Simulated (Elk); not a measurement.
# RbCl (Fm-3m): optical spectra by all-electron TDDFT kernels and BSE, part 2 of 2

Wanted: ε₂ and ε(0) of RbCl (Fm-3m) at five levels, with cost.

Elk 11.2.3 (patched build); PBE with a scissors shift, linear response and BSE, all-electron APW+lo. Known limits of the many-body steps: not at the basis limit; bindings not settled in the k mesh.

So far. Step 8 (Adiabatic LDA kernel): ε(0) = 2.04, tallest peak 3.18 at 13.81 eV. Step 10 (BSE): ε(0) = 1.59, tallest peak 4.11 at 6.76 eV; lowest state 6.752 eV.

**11. BSE, triplet (no exchange term)**

Level of this step: Bethe-Salpeter equation on PBE with a scissors shift, all-electron APW+lo (Elk).

elk.in

```
tasks
  185
  186
  187

xctype
  20

rgkmax
  8.5

gmaxvr
  18.0

lmaxapw
  10

lmaxo
  8

nxlo
  2

lorbcnd
  .true.

autolinengy
  .true.

tshift
  .false.

ngridk
  4 4 4

vkloff
  0.05 0.15 0.25

nempty
  10

swidth
  0.00551

scissor
  0.11215

gmaxrf
  2.5

wplot
  341 100 0
  0.0 0.6271

optcomp
  1 1
  2 2
  3 3

nvbse
  3

ncbse
  3

hxbse
  .false.

sppath
  './'

avec
  -0.0000000000 6.2162540870 6.2162540870
  6.2162540870 -0.0000000000 6.2162540870
  6.2162540870 6.2162540870 -0.0000000000

atoms
  2
  'Rb.in'
  1
  0.0000000000 0.0000000000 0.0000000000
  'Cl.in'
  1
  0.5000000000 0.5000000000 0.5000000000
```

Command:

```console
> OMP_NUM_THREADS=4 elk > log
```

Numbers of over 12 decimals in the logs are rounded to 6 here.

The log of the run:

```text
┌─────────────────────────────────┐
│ Elk code version 11.2.3 started │
└─────────────────────────────────┘

Info(readinput): the functional depends on the density's gradient
 muffin-tin radial points multiplied by    2.00000
 (not where nrmtscf is given)

┌────────────────────┐
│ Current task : 185 │
└────────────────────┘

Info(writehmlbse): setting up BSE Hamiltonian matrix
Info(hmldbse): 1 of 64 k-points
Info(hmldbse): 2 of 64 k-points
[... further progress lines ...]

Info(writehmlbse): BSE Hamiltonian matrix written to HMLBSE.OUT

┌────────────────────┐
│ Current task : 186 │
└────────────────────┘
Info(writeevbse): diagonalising the BSE Hamiltonian matrix

Info(writeevbse):
 BSE eigenvectors and eigenvalues written to EVBSE.OUT
 BSE eigenvalues written to EIGVAL_BSE.OUT

┌────────────────────┐
│ Current task : 187 │
└────────────────────┘

Info(dielectric_bse):
 dielectric tensor written to EPSILON_BSE_ij.OUT
 for components
  i = 1, j = 1
  i = 2, j = 2
  i = 3, j = 3

┌──────────────────┐
│ Elk code stopped │
└──────────────────┘
```

Elapsed: 41 s, on 4 threads of Arm Neoverse V1, shared host; peak memory 0.19 GiB.

The lowest triplet lies at 6.651 eV; without spin-orbit coupling triplets are dark, so no spectrum is read.

**12. BSE, no direct term**

elk.in: that of step 11 with these lines changed.

```diff
@@ -65,3 +65,3 @@
 
-hxbse
+hdbse
   .false.
```

Command:

```console
> OMP_NUM_THREADS=4 elk > log
```

The log of the run:

```text
┌─────────────────────────────────┐
│ Elk code version 11.2.3 started │
└─────────────────────────────────┘

Info(readinput): the functional depends on the density's gradient
 muffin-tin radial points multiplied by    2.00000
 (not where nrmtscf is given)

┌────────────────────┐
│ Current task : 185 │
└────────────────────┘

Info(writehmlbse): setting up BSE Hamiltonian matrix
Info(hmlxbse): 1 of 64 k-points
Info(hmlxbse): 2 of 64 k-points
[... further progress lines ...]

Info(writehmlbse): BSE Hamiltonian matrix written to HMLBSE.OUT

┌────────────────────┐
│ Current task : 186 │
└────────────────────┘
Info(writeevbse): diagonalising the BSE Hamiltonian matrix

Info(writeevbse):
 BSE eigenvectors and eigenvalues written to EVBSE.OUT
 BSE eigenvalues written to EIGVAL_BSE.OUT

┌────────────────────┐
│ Current task : 187 │
└────────────────────┘

Info(dielectric_bse):
 dielectric tensor written to EPSILON_BSE_ij.OUT
 for components
  i = 1, j = 1
  i = 2, j = 2
  i = 3, j = 3

┌──────────────────┐
│ Elk code stopped │
└──────────────────┘
```

Run time: 11 s. Hardware: 4 threads; peak memory 0.19 GiB.

ε(0) = 1.44, tallest peak 3.20 at 11.31 eV; lowest state 8.148 eV.

**13. BSE, fewer transitions**

elk.in: that of step 12 with these lines changed.

```diff
@@ -60,9 +60,6 @@
 nvbse
-  3
+  2
 
 ncbse
-  3
-
-hdbse
-  .false.
+  2
```

Command:

```console
> OMP_NUM_THREADS=4 elk > log
```

The log of the run:

```text
┌─────────────────────────────────┐
│ Elk code version 11.2.3 started │
└─────────────────────────────────┘

Info(readinput): the functional depends on the density's gradient
 muffin-tin radial points multiplied by    2.00000
 (not where nrmtscf is given)

┌────────────────────┐
│ Current task : 185 │
└────────────────────┘

Info(writehmlbse): setting up BSE Hamiltonian matrix
Info(hmlxbse): 1 of 64 k-points
Info(hmlxbse): 2 of 64 k-points
[... further progress lines ...]

Info(writehmlbse): BSE Hamiltonian matrix written to HMLBSE.OUT

┌────────────────────┐
│ Current task : 186 │
└────────────────────┘
Info(writeevbse): diagonalising the BSE Hamiltonian matrix

Info(writeevbse):
 BSE eigenvectors and eigenvalues written to EVBSE.OUT
 BSE eigenvalues written to EIGVAL_BSE.OUT

┌────────────────────┐
│ Current task : 187 │
└────────────────────┘

Info(dielectric_bse):
 dielectric tensor written to EPSILON_BSE_ij.OUT
 for components
  i = 1, j = 1
  i = 2, j = 2
  i = 3, j = 3

┌──────────────────┐
│ Elk code stopped │
└──────────────────┘
```

Run time: 32 s. Hardware: 4 threads; peak memory 0.18 GiB.

ε(0) = 1.39, tallest peak 3.44 at 7.66 eV; lowest state 6.890 eV.

**14. BSE, beyond Tamm-Dancoff**

elk.in: that of step 13 with these lines changed.

```diff
@@ -60,6 +60,9 @@
 nvbse
-  2
+  3
 
 ncbse
-  2
+  3
+
+bsefull
+  .true.
```

Command:

```console
> OMP_NUM_THREADS=4 elk > log
```

The log of the run:

```text
┌─────────────────────────────────┐
│ Elk code version 11.2.3 started │
└─────────────────────────────────┘

Info(readinput): the functional depends on the density's gradient
 muffin-tin radial points multiplied by    2.00000
 (not where nrmtscf is given)

┌────────────────────┐
│ Current task : 185 │
└────────────────────┘

Info(writehmlbse): setting up BSE Hamiltonian matrix
Info(hmlxbse): 1 of 64 k-points
Info(hmlxbse): 2 of 64 k-points
[... further progress lines ...]

Info(writehmlbse): BSE Hamiltonian matrix written to HMLBSE.OUT

┌────────────────────┐
│ Current task : 186 │
└────────────────────┘
Info(writeevbse): diagonalising the BSE Hamiltonian matrix

Info(writeevbse):
 BSE eigenvectors and eigenvalues written to EVBSE.OUT
 BSE eigenvalues written to EIGVAL_BSE.OUT

┌────────────────────┐
│ Current task : 187 │
└────────────────────┘

Info(dielectric_bse):
 dielectric tensor written to EPSILON_BSE_ij.OUT
 for components
  i = 1, j = 1
  i = 2, j = 2
  i = 3, j = 3

┌──────────────────┐
│ Elk code stopped │
└──────────────────┘
```

It took 87 s on 4 threads; peak memory 0.22 GiB; 5.7 min of CPU time.

ε(0) = 1.59, tallest peak 4.11 at 6.76 eV; lowest state 6.752 eV.

**15. BSE, a keyword of another program**

elk.in: that of step 14 with these lines changed.

```diff
@@ -65,4 +65,4 @@
 
-bsefull
-  .true.
+nbandso
+  4
```

Command:

```console
> OMP_NUM_THREADS=4 elk > log
```

The log of the run:

```text
┌─────────────────────────────────┐
│ Elk code version 11.2.3 started │
└─────────────────────────────────┘

Error(readinput): invalid block name : nbandso
```

Wall time 0.01 s (4 threads); peak memory 0.05 GiB.

The run stopped with an error after 0.01 s.

The program's words: Error(readinput): invalid block name : nbandso

The fault put into this input: a keyword that this program doesn't know.

**16. The spectra together**

All on the shifted 4×4×4 mesh, broadened by 0.15 eV. Times are wall times on 4 threads of Arm Neoverse V1, shared host, good to a factor of about two. BSE times leave out the screening step.

| level | ε(0) | tallest peak (eV) | height | lowest state (eV) | binding (eV) | time |
| --- | --- | --- | --- | --- | --- | --- |
| independent particles | 2.22 | 12.76 | 3.54 | - | - | 1.8 s |
| RPA with local fields | 1.95 | 13.86 | 2.72 | - | - | 4.9 s |
| bootstrap kernel | 2.30 | 9.11 | 4.74 | - | - | 5.3 s |
| adiabatic LDA kernel | 2.04 | 13.81 | 3.18 | - | - | 7.7 s |
| BSE | 1.59 | 6.76 | 4.11 | 6.752 | 1.390 | 50 s |
| BSE, triplet (no exchange term) | - | - | - | 6.651 | 1.491 | 41 s |
| BSE, no direct term | 1.44 | 11.31 | 3.20 | 8.148 | -0.006 | 11 s |
| BSE, fewer transitions | 1.39 | 7.66 | 3.44 | 6.890 | 1.251 | 32 s |
| BSE, beyond Tamm-Dancoff | 1.59 | 6.76 | 4.11 | 6.752 | 1.390 | 87 s |

**17. What came out**

| Item | Value |
| --- | --- |
| PBE gap | 5.01 eV |
| TB09 gap | 8.06 eV (loop not fully converged; the shift rests on it) |
| lowest exciton, BSE | 6.75 eV (not settled in the k mesh) |
| kernel nearest to BSE | bootstrap kernel |

**Reading.** Judged by the weight under ε₂ up to 1 eV above the direct gap, bootstrap kernel comes nearest to BSE (45 % of it); the others hold 12 % (independent particles), 11 % (adiabatic LDA kernel) and 10 % (RPA with local fields). BSE puts the lowest exciton at 6.75 eV, 1.39 eV under the least direct gap on this mesh; one mesh cell's Coulomb term is 1.27 eV, so the binding is not shown settled. Local fields lower ε(0) from 2.22 to 1.95. BSE gives 1.59 from its narrow window of bands, against 1.44 without the direct term. No kernel puts its tallest peak under the direct gap; smaller peaks under it are not judged by this test. The variant «triplet (no exchange term)» moves the lowest state by −0.101 eV. The variant «no direct term» moves the lowest state by +1.396 eV. The variant «fewer transitions» moves the lowest state by +0.138 eV. The variant «beyond Tamm-Dancoff» moves the lowest state by under 1 meV. The mesh is coarse, so peak shapes are jagged and only trends between levels carry over. The shifted mesh breaks the symmetry, so axes that should agree can differ.

[Paths, hosts, dates, memory and timing lines, banners, echoed tables and standing remarks are left out of the program output.]

[Logs are printed without paths, hosts, clocks, repeated set-up lines and the standing remarks that a program may print on its own settings, such as how far it seeks lower states.]

[Runs of the session that timed out or met a known fault of the program may be left out.]

[Hosts, paths, dates, database ids (printed as entryN), source tags and the programs' standing remarks are cut or masked in the printed files.]
